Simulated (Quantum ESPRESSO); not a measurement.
Two runs for the O K edge of atom 5 in Al2O3 (Corundum, R-3c). Run A: Quantum ESPRESSO XSpectra, PBE, full core hole (charged cell), 10-atom cell with 4.8 Å between holes, 7×7×7 k points, dipole transitions, Lorentzian half width 0.4 eV. Run B differs in one choice.

Energy from the lowest empty level; intensity scaled to a mean of 1 over the first 20 eV:

| E (eV) | A | B |
| --- | --- | --- |
| -2.0 | 0.04 | 0.03 |
| -1.5 | 0.05 | 0.04 |
| -1.0 | 0.06 | 0.04 |
| -0.5 | 0.07 | 0.05 |
| 0.0 | 0.09 | 0.07 |
| 0.5 | 0.13 | 0.11 |
| 1.0 | 0.20 | 0.17 |
| 1.5 | 0.29 | 0.26 |
| 2.0 | 0.44 | 0.43 |
| 2.5 | 0.64 | 0.66 |
| 3.0 | 1.06 | 1.12 |
| 3.5 | 1.97 | 1.88 |
| 4.0 | 2.50 | 2.30 |
| 4.5 | 2.54 | 2.33 |
| 5.0 | 2.28 | 2.16 |
| 5.5 | 2.03 | 2.03 |
| 6.0 | 1.99 | 2.01 |
| 6.5 | 2.22 | 2.09 |
| 7.0 | 2.50 | 2.15 |
| 7.5 | 2.63 | 2.07 |
| 8.0 | 2.01 | 1.83 |
| 8.5 | 1.63 | 1.57 |
| 9.0 | 1.44 | 1.35 |
| 9.5 | 1.08 | 1.14 |
| 10.0 | 0.83 | 0.96 |
| 10.5 | 0.62 | 0.82 |
| 11.0 | 0.51 | 0.72 |
| 11.5 | 0.48 | 0.65 |
| 12.0 | 0.47 | 0.61 |
| 12.5 | 0.45 | 0.58 |
| 13.0 | 0.41 | 0.55 |
| 13.5 | 0.38 | 0.54 |
| 14.0 | 0.44 | 0.54 |
| 14.5 | 0.51 | 0.54 |
| 15.0 | 0.50 | 0.54 |
| 15.5 | 0.47 | 0.54 |
| 16.0 | 0.48 | 0.54 |
| 16.5 | 0.51 | 0.54 |
| 17.0 | 0.50 | 0.54 |
| 17.5 | 0.47 | 0.55 |
| 18.0 | 0.53 | 0.55 |
| 18.5 | 0.54 | 0.55 |
| 19.0 | 0.56 | 0.56 |
| 19.5 | 0.50 | 0.56 |
| 20.0 | 0.46 | 0.57 |
| 20.5 | 0.41 | 0.59 |
| 21.0 | 0.49 | 0.61 |
| 21.5 | 0.71 | 0.63 |
| 22.0 | 0.87 | 0.64 |
| 22.5 | 0.94 | 0.65 |
| 23.0 | 0.96 | 0.65 |
| 23.5 | 0.87 | 0.65 |
| 24.0 | 0.76 | 0.63 |
| 24.5 | 0.68 | 0.61 |
| 25.0 | 0.58 | 0.59 |
| 25.5 | 0.50 | 0.56 |
| 26.0 | 0.47 | 0.54 |
| 26.5 | 0.42 | 0.53 |
| 27.0 | 0.38 | 0.51 |
| 27.5 | 0.38 | 0.51 |
| 28.0 | 0.44 | 0.50 |
| 28.5 | 0.46 | 0.50 |
| 29.0 | 0.50 | 0.50 |
| 29.5 | 0.49 | 0.51 |
| 30.0 | 0.51 | 0.51 |
| 30.5 | 0.50 | 0.52 |
| 31.0 | 0.53 | 0.52 |
| 31.5 | 0.56 | 0.52 |
| 32.0 | 0.59 | 0.53 |

Q: What was changed?
a) the volume of the cell
b) the broadening
c) the k mesh of the spectrum
d) the size of the supercell

(b): run B changes the broadening from Lorentzian half width 0.4 eV to Lorentzian half width 0.3 eV up to 4 eV, rising linearly to 2.5 eV at 25 eV. Against the first run the r.m.s. difference is 13 %. Another feature, at 4.2 eV (2.35), becomes the highest below 16 eV; the one at 7.3 eV (2.67) is now at 7.0 eV (2.15). Other settings could leave a like mark; this is the one that was changed.

Wall times in the study that this comes from, which may hold more runs than are used here (PBE, Al2O3, 10 atoms, cutoff 50 Ry), on shared hosts:

| program | run | k-mesh | core hole | hardware | wall time |
| --- | --- | --- | --- | --- | --- |
| Quantum ESPRESSO's pw.x | SCF | 7×7×7 | – | 8 MPI ranks of Arm Neoverse V2 | 62 s |
| Quantum ESPRESSO's pw.x | SCF | 5×5×5 | FCH | 8 MPI ranks of Arm Neoverse V2 | 29 s |
| Quantum ESPRESSO's xspectra.x | absorption spectrum | 7×7×7 | FCH | 8 MPI ranks of Arm Neoverse V2 | 2.8 min |
| Quantum ESPRESSO's xspectra.x | a stored spectrum broadened anew | 7×7×7 | FCH | 1 thread of Arm Neoverse V2 | 13 s |

Each time is that of one step. Some steps read the files of earlier runs, which need not all be listed here.

[Hosts, paths, dates, database ids (printed as entryN), source tags and the programs' standing remarks are cut or masked in the printed files.]

[Lists of maxima count a maximum above −3 eV only where it reaches 4 % of the highest in the window and stands out from its surroundings by 2 % of it (1.5 % where it reaches 55 %); shoulders and weaker maxima are passed over, and of the rest the first, up to two pre-edge ones and the few strongest are named.]

[This study's Quantum ESPRESSO runs used version 7.5.]
